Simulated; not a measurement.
# The substitutional impurity Ag_Al in AlN (P6_3mc) at charge +1

Wanted: the geometry of Ag_Al at charge +1 in AlN (P6_3mc), and the states that it brings. We take a cell of 72 host atoms with 1 Al taken out and 1 Ag put in.

Method: plane-wave PAW DFT, r2SCAN; relaxation and single points of a defect supercell at fixed charge in a uniform background.

### Step 1. Set-up

The cell holds 72 atoms: 35 Al, 36 N and 1 Ag. Cell: a = 9.320 Å, b = 9.320 Å, c = 9.956 Å, α = 90.0°, β = 90.0°, γ = 120.0°. It derives from AlN (space group P6_3mc). Nearest the centre at fractional (0.444, 0.556, 0.500): Ag34 at 0.00 Å, N11 at 1.89 Å, N43 at 1.89 Å, N35 at 1.89 Å, N40 at 1.90 Å, Al9 at 3.07 Å, Al13 at 3.07 Å, Al41 at 3.07 Å. The cell carries charge +1.

Coordinates:

```xyz
72
Lattice="9.3196 0.0000 0.0000 -4.6598 8.0710 0.0000 0.0000 0.0000 9.9565" Properties=species:S:1:pos:R:3 pbc="T T T"
Al    1.5533    0.8968    2.4852
Al    0.0000    1.7936    4.9743
N     1.5533    0.8968    4.3848
N     0.0000    1.7936    1.8957
Al    1.5533    0.8968    7.4634
Al    0.0000    1.7936    9.9525
N     1.5533    0.8968    9.3631
N     0.0000    1.7936    6.8739
Al    0.0000    3.5871    2.4852
Al   -1.5533    4.4839    4.9743
N     0.0000    3.5871    4.3848
N    -1.5533    4.4839    1.8957
Al    0.0000    3.5871    7.4634
Al   -1.5533    4.4839    9.9525
N     0.0000    3.5871    9.3631
N    -1.5533    4.4839    6.8739
Al   -1.5533    6.2774    2.4852
Al   -3.1065    7.1742    4.9743
N    -1.5533    6.2774    4.3848
N    -3.1065    7.1742    1.8957
Al   -1.5533    6.2774    7.4634
Al   -3.1065    7.1742    9.9525
N    -1.5533    6.2774    9.3631
N    -3.1065    7.1742    6.8739
Al    4.6598    0.8968    2.4852
Al    3.1065    1.7936    4.9743
N     4.6598    0.8968    4.3848
N     3.1065    1.7936    1.8957
Al    4.6598    0.8968    7.4634
Al    3.1065    1.7936    9.9525
N     4.6598    0.8968    9.3631
N     3.1065    1.7936    6.8739
Al    3.1065    3.5871    2.4852
Ag    1.5533    4.4839    4.9743
N     3.1065    3.5871    4.3848
N     1.5533    4.4839    1.8957
Al    3.1065    3.5871    7.4634
Al    1.5533    4.4839    9.9525
N     3.1065    3.5871    9.3631
N     1.5533    4.4839    6.8739
Al    1.5533    6.2774    2.4852
Al    0.0000    7.1742    4.9743
N     1.5533    6.2774    4.3848
N     0.0000    7.1742    1.8957
Al    1.5533    6.2774    7.4634
Al    0.0000    7.1742    9.9525
N     1.5533    6.2774    9.3631
N     0.0000    7.1742    6.8739
Al    7.7663    0.8968    2.4852
Al    6.2130    1.7936    4.9743
N     7.7663    0.8968    4.3848
N     6.2130    1.7936    1.8957
Al    7.7663    0.8968    7.4634
Al    6.2130    1.7936    9.9525
N     7.7663    0.8968    9.3631
N     6.2130    1.7936    6.8739
Al    6.2130    3.5871    2.4852
Al    4.6598    4.4839    4.9743
N     6.2130    3.5871    4.3848
N     4.6598    4.4839    1.8957
Al    6.2130    3.5871    7.4634
Al    4.6598    4.4839    9.9525
N     6.2130    3.5871    9.3631
N     4.6598    4.4839    6.8739
Al    4.6598    6.2774    2.4852
Al    3.1065    7.1742    4.9743
N     4.6598    6.2774    4.3848
N     3.1065    7.1742    1.8957
Al    4.6598    6.2774    7.4634
Al    3.1065    7.1742    9.9525
N     4.6598    6.2774    9.3631
N     3.1065    7.1742    6.8739
```

Known beforehand: the electronic dielectric constant, (4.49, 4.49, 4.72), and the static one, (8.15, 8.15, 9.65), computed on the host (DFPT, PBEsol, on the r2SCAN cell), and a cell off the functional's own equilibrium shifts the ionic part.

The cell's shortest repeat is 9.3 Å.

The total moment is held at 1 μB.

### Step 2. Relaxation, r2SCAN

Random displacements of about 0.05 Å break the site symmetry at the start, so that the relaxation can reach a distorted minimum if there is one. Forces are taken at one point at (¼, ¼, ¼). The cell holds 1 electron fewer than the neutral one, with a uniform background that keeps it neutral on the whole. The electron count is odd, so at least one spin is unpaired; this run locks the moment at 1 μB.

File qp1_M1.relax/input.yaml:

```yaml
crystal:
  lattice:
    - [9.31956554, 9.0e-08, 0.0]
    - [-4.65978284, 8.07098046, 0.0]
    - [0.0, 0.0, 9.95647772]
  atoms:
    - { symbol: Al, position: [0.22222222, 0.11111111, 0.24960167] }
    - { symbol: Al, position: [0.11111111, 0.22222222, 0.49960167] }
    - { symbol: "N", position: [0.22222222, 0.11111111, 0.44039833] }
    - { symbol: "N", position: [0.11111111, 0.22222222, 0.19039833] }
    - { symbol: Al, position: [0.22222222, 0.11111111, 0.74960167] }
    - { symbol: Al, position: [0.11111111, 0.22222222, 0.99960167] }
    - { symbol: "N", position: [0.22222222, 0.11111111, 0.94039833] }
    - { symbol: "N", position: [0.11111111, 0.22222222, 0.69039833] }
    - { symbol: Al, position: [0.22222222, 0.44444444, 0.24960167] }
    - { symbol: Al, position: [0.11111111, 0.55555556, 0.49960167] }
    - { symbol: "N", position: [0.22222222, 0.44444444, 0.44039833] }
    - { symbol: "N", position: [0.11111111, 0.55555556, 0.19039833] }
    - { symbol: Al, position: [0.22222222, 0.44444444, 0.74960167] }
    - { symbol: Al, position: [0.11111111, 0.55555556, 0.99960167] }
    - { symbol: "N", position: [0.22222222, 0.44444444, 0.94039833] }
    - { symbol: "N", position: [0.11111111, 0.55555556, 0.69039833] }
    - { symbol: Al, position: [0.22222222, 0.77777778, 0.24960167] }
    - { symbol: Al, position: [0.11111111, 0.88888889, 0.49960167] }
    - { symbol: "N", position: [0.22222222, 0.77777778, 0.44039833] }
    - { symbol: "N", position: [0.11111111, 0.88888889, 0.19039833] }
    - { symbol: Al, position: [0.22222222, 0.77777778, 0.74960167] }
    - { symbol: Al, position: [0.11111111, 0.88888889, 0.99960167] }
    - { symbol: "N", position: [0.22222222, 0.77777778, 0.94039833] }
    - { symbol: "N", position: [0.11111111, 0.88888889, 0.69039833] }
    - { symbol: Al, position: [0.55555556, 0.11111111, 0.24960167] }
    - { symbol: Al, position: [0.44444444, 0.22222222, 0.49960167] }
    - { symbol: "N", position: [0.55555556, 0.11111111, 0.44039833] }
    - { symbol: "N", position: [0.44444444, 0.22222222, 0.19039833] }
    - { symbol: Al, position: [0.55555556, 0.11111111, 0.74960167] }
    - { symbol: Al, position: [0.44444444, 0.22222222, 0.99960167] }
    - { symbol: "N", position: [0.55555556, 0.11111111, 0.94039833] }
    - { symbol: "N", position: [0.44444444, 0.22222222, 0.69039833] }
    - { symbol: Al, position: [0.55555556, 0.44444444, 0.24960167] }
    - { symbol: Ag, position: [0.44444444, 0.55555556, 0.49960167] }
    - { symbol: "N", position: [0.55555556, 0.44444444, 0.44039833] }
    - { symbol: "N", position: [0.44444444, 0.55555556, 0.19039833] }
    - { symbol: Al, position: [0.55555556, 0.44444444, 0.74960167] }
    - { symbol: Al, position: [0.44444444, 0.55555556, 0.99960167] }
    - { symbol: "N", position: [0.55555556, 0.44444444, 0.94039833] }
    - { symbol: "N", position: [0.44444444, 0.55555556, 0.69039833] }
    - { symbol: Al, position: [0.55555556, 0.77777778, 0.24960167] }
    - { symbol: Al, position: [0.44444444, 0.88888889, 0.49960167] }
    - { symbol: "N", position: [0.55555556, 0.77777778, 0.44039833] }
    - { symbol: "N", position: [0.44444444, 0.88888889, 0.19039833] }
    - { symbol: Al, position: [0.55555556, 0.77777778, 0.74960167] }
    - { symbol: Al, position: [0.44444444, 0.88888889, 0.99960167] }
    - { symbol: "N", position: [0.55555556, 0.77777778, 0.94039833] }
    - { symbol: "N", position: [0.44444444, 0.88888889, 0.69039833] }
    - { symbol: Al, position: [0.88888889, 0.11111111, 0.24960167] }
    - { symbol: Al, position: [0.77777778, 0.22222222, 0.49960167] }
    - { symbol: "N", position: [0.88888889, 0.11111111, 0.44039833] }
    - { symbol: "N", position: [0.77777778, 0.22222222, 0.19039833] }
    - { symbol: Al, position: [0.88888889, 0.11111111, 0.74960167] }
    - { symbol: Al, position: [0.77777778, 0.22222222, 0.99960167] }
    - { symbol: "N", position: [0.88888889, 0.11111111, 0.94039833] }
    - { symbol: "N", position: [0.77777778, 0.22222222, 0.69039833] }
    - { symbol: Al, position: [0.88888889, 0.44444444, 0.24960167] }
    - { symbol: Al, position: [0.77777778, 0.55555556, 0.49960167] }
    - { symbol: "N", position: [0.88888889, 0.44444444, 0.44039833] }
    - { symbol: "N", position: [0.77777778, 0.55555556, 0.19039833] }
    - { symbol: Al, position: [0.88888889, 0.44444444, 0.74960167] }
    - { symbol: Al, position: [0.77777778, 0.55555556, 0.99960167] }
    - { symbol: "N", position: [0.88888889, 0.44444444, 0.94039833] }
    - { symbol: "N", position: [0.77777778, 0.55555556, 0.69039833] }
    - { symbol: Al, position: [0.88888889, 0.77777778, 0.24960167] }
    - { symbol: Al, position: [0.77777778, 0.88888889, 0.49960167] }
    - { symbol: "N", position: [0.88888889, 0.77777778, 0.44039833] }
    - { symbol: "N", position: [0.77777778, 0.88888889, 0.19039833] }
    - { symbol: Al, position: [0.88888889, 0.77777778, 0.74960167] }
    - { symbol: Al, position: [0.77777778, 0.88888889, 0.99960167] }
    - { symbol: "N", position: [0.88888889, 0.77777778, 0.94039833] }
    - { symbol: "N", position: [0.77777778, 0.88888889, 0.69039833] }
  host:
    repeats: [3, 3, 2]
    atoms:
      - { symbol: Al, position: [0.66666667, 0.33333333, 0.49920333] }
      - { symbol: Al, position: [0.33333333, 0.66666667, 0.99920333] }
      - { symbol: "N", position: [0.66666667, 0.33333333, 0.88079667] }
      - { symbol: "N", position: [0.33333333, 0.66666667, 0.38079667] }
total_charge: 1
basis:
  ecutwfc: 500
  xc_grid: 2
hamiltonian:
  xc: r2scan
  pseudopotentials: { kind: paw, paw: { folder: soft_1 } }
kpoints:
  mp_grid: { grid: [1, 1, 1], shift: [0.25, 0.25, 0.25] }
magnetization:
  spin_polarized: true
  initial_magnetization: 1
  spin_locking: { lock_magnetization: hard }
scf:
  occupations: { method: fixed }
  max_iter: 60
output:
  forces: true
  charged_corrections:
    epsilon: [4.49, 4.49, 4.72]
    static_epsilon: [8.15, 8.15, 9.65]
    defect_position: [0.444444, 0.555556, 0.499602]
relax:
  f_tol: 0.02
  max_steps: 80
  random_displacement: { amplitude: 0.05, seed: 8278 }
checkpoint:
  write: "../qp1_M1.relax.run"
  compress: false
  write_wavefunctions: true
  write_every: 100000
```

Launch:

```bash
$ dft run input.yaml --threads 4 --pin off --max-ram 15073MiB --backend cpu --events-out ev --progress --plain --runs-dir out
```

Numbers of over 12 decimals in the logs are rounded to 6 here.

The program printed:

```text
[... repeated set-up lines and file paths are left out, and long positions are rounded to six places ...]
Warning: This run holds its total moment fixed (magnetization.spin_locking.lock_magnetization: hard) and mixes its density by anderson or broyden (scf.mixing.algorithm, typed or taken by auto). [...]
Engine: dft, aarch64-unknown-linux-gnu
Pseudopotentials: kind: paw
Pseudopotential: Al, paw, valence charge 3, recommended cutoff 500 eV (meta_gga), soft_1/Al.paw
Pseudopotential: N, paw, valence charge 5, recommended cutoff 500 eV (meta_gga), soft_1/N.paw
Pseudopotential: Ag, paw, valence charge 19, recommended cutoff 500 eV (meta_gga), soft_1/Ag.paw
Functional definition: r2SCAN
  parameter k0 = 0.174
  parameter k1 = 0.065
  parameter a1 = 4.9479
  exchange = r2scan_x(k0 = k0, k1 = k1, a1 = a1)
  correlation = r2scan_c
Crystal: 72 atoms, lattice volume = 748.907 Å³
Basis set: ecut = 500 eV, 18913 PW (Γ), exchange–correlation on 144×144×150 points (8 copies of the dense FFT grid, shifted against one another)
Bands: 224, of which v1, the nominal top of the filled ones, is band 152 counted from 1 (151 counted from 0)
Symmetry: 1 space group operations
k-points: 1
Non-local potential: Al, projectors of the file, l = 0: 2, l = 1: 2, l = 2: 1
Non-local potential: N, projectors of the file, l = 0: 2, l = 1: 2, l = 2: 1
Non-local potential: Ag, projectors of the file, l = 0: 3, l = 1: 2, l = 2: 2, l = 3: 1
PAW form: soft (Blöchl's): semilocal exchange-correlation on the pseudo side does not see the compensation charge
PAW frozen core: Al, regenerated for the run's functional (the file was generated under x = pbe(κ = 0.804, μ = 0.219515), c = pbe(β = 0.066725))
PAW frozen core: N, regenerated for the run's functional (the file was generated under x = pbe(κ = 0.804, μ = 0.219515), c = pbe(β = 0.066725))
PAW frozen core: Ag, regenerated for the run's functional (the file was generated under x = pbe(κ = 0.804, μ = 0.219515), c = pbe(β = 0.066725))
PAW one-centre angular grid: Al, 302 points (default); XC on 160 Gauss nodes
PAW one-centre angular grid: N, 302 points (default); XC on 160 Gauss nodes
PAW one-centre angular grid: Ag, 590 points (default); XC on 160 Gauss nodes
Initial density: superposition of atomic densities (chi_scale 0.1, normalization cell, long waves kept (reshape's long-wave potential 0.27 eV rms))
Starting moments: Σ|m| = 1 μB on 72 of 72 sites
Initial wavefunctions: pseudopotential atomic-orbital guess
Functional: x = r2scan, c = r2scan; τ floored in thin density (d = 2e-4 eV/Å³)
SCF iter   1: F=—  HF=-40522.889653 eV  |F-HF|=—  |Δ(HF+E_count)|=         —  Δρ=6.84e-2 (↑6.84e-2 ↓6.81e-2)  dr2=1.69e2  dr2_τ=4.86e0  dr2_m=2.03e-1  M=1.000 μB ∫|m|=1.012 μB  β_m=1.20  ethr=3.10e-3  ⟨swp⟩=5.0  Hψ=1392  notcnv=0  defer=140
preconditioner: auto → Resta (q_TF=auto, 2.346 Å⁻¹)  ε∞=3.4  [insulator: Δε(μ)=0.107 eV  Ē_g=15.115 eV  n_scr=162 (ndim 8)  ℏωp=23.3 eV  f_vac=0.000  ε∞_Penn≈3.4]
spin=Collinear: Resta preconditioning applied to the charge; magnetization (m = ρ↑ − ρ↓) channel mixes plain (no charge-response kernel on spin).
SCF iter   2: F=—  HF=-40489.311350 eV  |F-HF|=—  |Δ(HF+E_count)|=    3.36e1  Δρ=3.58e-2 (↑3.55e-2 ↓3.58e-2)  dr2=4.62e1  dr2_τ=4.18e-1  dr2_m=3.42e-2  M=1.000 μB ∫|m|=1.289 μB  β_m=1.20  ethr=3.10e-3  ⟨swp⟩=3.0  Hψ=768  notcnv=0  defer=141  κ⁻¹=1.0e0(r=1)
SCF iter   3: F=—  HF=-40484.982358 eV  |F-HF|=—  |Δ(HF+E_count)|=    4.33e0  Δρ=1.90e-2 (↑1.89e-2 ↓1.90e-2)  dr2=7.96e0  dr2_τ=1.44e-1  dr2_m=2.75e-2  M=1.000 μB ∫|m|=1.801 μB  β_m=1.20  ethr=3.10e-3  ⟨swp⟩=3.0  Hψ=760  notcnv=0  defer=139  κ⁻¹=1.6e-1(r=2)
SCF iter   4: F=—  HF=-40485.446427 eV  |F-HF|=—  |Δ(HF+E_count)|=   4.64e-1  Δρ=1.36e-2 (↑1.35e-2 ↓1.36e-2)  dr2=2.89e0  dr2_τ=4.91e-2  dr2_m=1.44e-2  M=1.000 μB ∫|m|=2.034 μB  β_m=1.20  ethr=2.63e-3  ⟨swp⟩=2.0  Hψ=318  notcnv=0  defer=139  κ⁻¹=2.3e-2(r=3)
SCF iter   5: F=—  HF=-40485.762392 eV  |F-HF|=—  |Δ(HF+E_count)|=   3.16e-1  Δρ=7.33e-3 (↑7.28e-3 ↓7.33e-3)  dr2=7.93e-1  dr2_τ=1.29e-2  dr2_m=5.34e-3  M=1.000 μB ∫|m|=2.187 μB  β_m=1.20  ethr=9.54e-4  ⟨swp⟩=2.0  Hψ=393  notcnv=0  defer=140  κ⁻¹=5.3e-3(r=4)
SCF iter   6: F=—  HF=-40485.868337 eV  |F-HF|=—  |Δ(HF+E_count)|=   1.06e-1  Δρ=1.20e-3 (↑1.17e-3 ↓1.20e-3)  dr2=2.32e-2  dr2_τ=6.55e-4  dr2_m=8.10e-4  M=1.000 μB ∫|m|=2.243 μB  β_m=1.20  ethr=2.62e-4  ⟨swp⟩=2.0  Hψ=579  notcnv=0  defer=140  κ⁻¹=5.1e-4(r=5)
SCF iter   7: F=—  HF=-40485.886209 eV  |F-HF|=—  |Δ(HF+E_count)|=   1.79e-2  Δρ=7.74e-4 (↑7.67e-4 ↓7.74e-4)  dr2=8.36e-3  dr2_τ=1.69e-4  dr2_m=9.37e-5  M=1.000 μB ∫|m|=2.230 μB  β_m=1.20  ethr=7.66e-6  ⟨swp⟩=2.0  Hψ=687  notcnv=0  defer=141  κ⁻¹=5.1e-5(r=6)
SCF iter   8: F=—  HF=-40485.895058 eV  |F-HF|=—  |Δ(HF+E_count)|=   8.85e-3  Δρ=4.10e-4 (↑4.10e-4 ↓3.98e-4)  dr2=2.42e-3  dr2_τ=4.32e-5  dr2_m=7.35e-5  M=1.000 μB ∫|m|=2.229 μB  β_m=1.20  ethr=2.76e-6  ⟨swp⟩=2.0  Hψ=687  notcnv=0  defer=141  κ⁻¹=7.8e-6(r=7)
SCF iter   9: F=—  HF=-40485.898473 eV  |F-HF|=—  |Δ(HF+E_count)|=   3.41e-3  Δρ=1.60e-4 (↑1.60e-4 ↓1.36e-4)  dr2=3.89e-4  dr2_τ=5.64e-6  dr2_m=2.21e-5  M=1.000 μB ∫|m|=2.236 μB  β_m=1.20  ethr=8.00e-7  ⟨swp⟩=2.0  Hψ=619  notcnv=0  defer=141  κ⁻¹=2.9e-6(r=8)
[...]
relax step   7: F+E_penalty+E_count = -40489.40671602 eV  Δ(F+E_penalty+E_count) = -3.343e-4 eV  max|allowed force component| = 6.226e-3 eV/Å  Δτ_max = 0.0049 Å  (7 SCF iters, accepted)
NSCF: frozen V_eff on 1 k-points
the band table was solved once a step of the walk had ended and its energy, with any forces and stress, was formed, with the checks that follow a solve (2429 applications of the Hamiltonian). They found nothing against the state; [...]
iter 1 solved again at ethr=2.58e-11 eV; its pass at ethr=3.10e-3 eV (dr2=7.81e-8 eV) is discarded
SCF iter   1: F=—  HF=-40489.406716 eV  |F-HF|=—  |Δ(HF+E_count)|=         —  Δρ=2.33e-6 (↑2.33e-6 ↓2.17e-6)  dr2=7.80e-8  dr2_τ=1.38e-9  dr2_m=1.60e-9  M=1.000 μB ∫|m|=2.367 μB  β_m=1.20  ethr=2.58e-11  ⟨swp⟩=1.0  Hψ=1246  notcnv=0
SCF iter   2: F=-40489.406716 eV  HF=-40489.406716 eV  |F-HF|=2.39e-8  |Δ(HF+E_count)|=   1.94e-8  Δρ=1.61e-6 (↑1.61e-6 ↓1.61e-6)  dr2=4.14e-8  dr2_τ=5.08e-10  dr2_m=3.60e-10  M=1.000 μB ∫|m|=2.367 μB  ethr=2.57e-11  ⟨swp⟩=2.5  Hψ=760  notcnv=0
SCF 8 converged in 2 iterations: F = -40489.406716 eV  dr2 = 4.14e-8
NSCF: frozen V_eff on 1 k-points
the band table was solved once a step of the walk had ended and its energy, with any forces and stress, was formed, with the checks that follow a solve (1604 applications of the Hamiltonian). They found nothing against the state; [...]
SCF converged after 2 iterations
Stability not checked: this state was not tested for a lower state beside it, because the mixer in use, unlike msr1, does not test its closes by its own steps (another_mixer; see scf.mixing.algorithm and scf.lower_state_search)
Magnetization: 1.0000 μB (152.0000 up, 151.0000 down)
Absolute magnetization: 2.4259 μB (∫|ρ↑−ρ↓|, with the PAW one-centre terms)
Spin contamination: 0.7976 ħ² per cell (⟨S²⟩ above its minimum at these occupations)
Per-site moments (μB) at R_I (Å): [(-8.767282219267277e-5, 0.776127), (-0.00277156, 0.763606), (0.000888663, 0.773881), [... 69 left out ...]
Free energy (F): -40489.406716 eV
Harris-Foulkes:  -40489.406716 eV  (|F-HF|=2.39e-8)
Internal energy: -40489.406716 eV  (E = F + TS)
E sigma→0 (E₀):  -40489.406716 eV
Fermi energy:    7.206244 (↑ 7.206244, ↓ 7.095117) eV
--- Per-component energies (eV) ---
  E_band       = 21.229180
  E_kinetic    = 6108.039116
  E_local      = -11672.020907  (includes V_loc(G=0)·N_el)
  E_nonlocal   = 1596.352717
  E_hartree    = 4783.065060
  E_xc         = -3572.099576
  E_vxc        = -4419.736007  (∫ρ·V_xc dr)
  E_paw        = -25278.909173  (= ΣΔE_a)
  E_vpaw       = -1397.890969  (= ΣTr[D̂ρ^β])
  E_aug_tail   = 0.000486  (compensation charges beyond the density's cutoff)
  E_vtau       = 240.354499  (kinetic-family band-sum trace: ∫τ·v_τ [+ j·A + Jᵃ·Aᵃ] dr)
  E_ewald      = -12450.157016
  E_core_change = -3.677422  (= ΣΔE_core)
  E_smearing   = -0.000000  (= −TS)
  E_closure    = -0.000000  (closes the sum)
  E_deformation_potential = 17.419118  (in the stress; not in F)
  Σ components = -40489.406716   (vs F -40489.406716, Δ=0.00e0)
--- Forces (eV/Å), atoms counted from 1 ---
  atom   1  Al     0.00197285    -0.00059252    -0.00104761
  atom   2  Al     0.00055704    -0.00094638     0.00029670
  [... 6 atoms left out ...]
  atom   9  Al    -0.00309915     0.00065678    -0.00090684
  [... 1 atom left out ...]
  atom  11  N     -0.00177740    -0.00318448     0.00063218
  [... 1 atom left out ...]
  atom  13  Al     0.00264590     0.00147249    -0.00001813
  [... 20 atoms left out ...]
  atom  34  Ag    -0.00372983    -0.00069845     0.00419082
  atom  35  N      0.00448857    -0.00430037    -0.00097891
  [... 1 atom left out ...]
  atom  37  Al    -0.00171661     0.00257318    -0.00016734
  [... 2 atoms left out ...]
  atom  40  N     -0.00162341     0.00203733    -0.00641832
  atom  41  Al    -0.00049855     0.00213855     0.00323526
  [... 1 atom left out ...]
  atom  43  N      0.00080954     0.00001681     0.00044544
  [... 1 atom left out ...]
  atom  45  Al     0.00052945    -0.00125038    -0.00093517
  [... 27 atoms left out ...]
  max |Σ_I F_I| component: 1.32e-2 eV/Å
--- Charged-cell corrections in eV (Makov–Payne, q = +1.000 e, ε = [8.150, 8.150, 9.650]) ---
  F (periodic)     = -40489.406716  (uncorrected; the corrections below are reported, never added to it)
  E_corr1          = +0.262777  (monopole, q²α_M/2ε̄L, of the cell on which ε is isotropic)
  F Makov-Payne    = -40489.143939  (F + E_corr1; no measured alignment; for a localised charge, not one spread in a band: unchecked)
  no potential alignment in this run, which stands beside a crystal: run the host's input off dft write-host-input, and read the two finished runs by dft place-levels (neither reads a slab, a wire or a sheet, whose cell leaves a vacuum)
--- Band table (eV) ---
  k-point 0 ↑: bands = ["-87.1173", "-49.8059", "-49.7246", "-49.5727", [... 216 left out ...] "18.0530", "18.0881", "18.2018", "18.2841"]
  k-point 0 ↓: bands = ["-86.8932", "-49.5872", "-49.5096", "-49.3304", [... 216 left out ...] "18.0863", "18.1016", "18.2265", "18.2862"]
--- Relaxed structure (7 steps of the walk, 6 accepted, 0 SCFs on fresh bases) ---
  F+E_penalty+E_count = -40489.40671602 eV   max|allowed force component| = 6.226e-3 eV/Å
  atoms:
    - { symbol: Al, position: [0.221687, 0.110088, 0.248646] }
    - { symbol: Al, position: [0.106801, 0.215636, 0.501053] }
    [... 6 atoms left out ...]
    - { symbol: Al, position: [0.218196, 0.441365, 0.244123] }
    [... 1 atom left out ...]
    - { symbol: N, position: [0.193645, 0.428037, 0.433267] }
    [... 1 atom left out ...]
    - { symbol: Al, position: [0.216529, 0.441713, 0.752232] }
    [... 20 atoms left out ...]
    - { symbol: Ag, position: [0.444346, 0.558211, 0.494950] }
    - { symbol: N, position: [0.567608, 0.430060, 0.431954] }
    [... 1 atom left out ...]
    - { symbol: Al, position: [0.557445, 0.442276, 0.752087] }
    [... 2 atoms left out ...]
    - { symbol: N, position: [0.444251, 0.557177, 0.706812] }
    - { symbol: Al, position: [0.558096, 0.781850, 0.243454] }
    [... 1 atom left out ...]
    - { symbol: N, position: [0.572629, 0.809561, 0.433453] }
    [... 1 atom left out ...]
    - { symbol: Al, position: [0.558595, 0.784214, 0.752592] }
    [... 27 atoms left out ...]
```

Wall time 4.3 min (4 threads of Arm Neoverse V1, shared host); peak memory 2.8 GiB; 17 min of CPU time.

(Part 1 of 2 ends here.)

[Logs are printed without paths, hosts, clocks, repeated set-up lines and the standing remarks that a program may print on its own settings, such as how far it seeks lower states.]

[Hosts, paths, dates, database ids (printed as entryN), source tags and the programs' standing remarks are cut or masked in the printed files.]

[A defect's name tells the site on which it was built; relaxed atoms can leave that site.]

[For some hosts the program warned that the k-mesh of the response run may be too coarse for force constants and the static dielectric constant; such warnings are not shown here.]
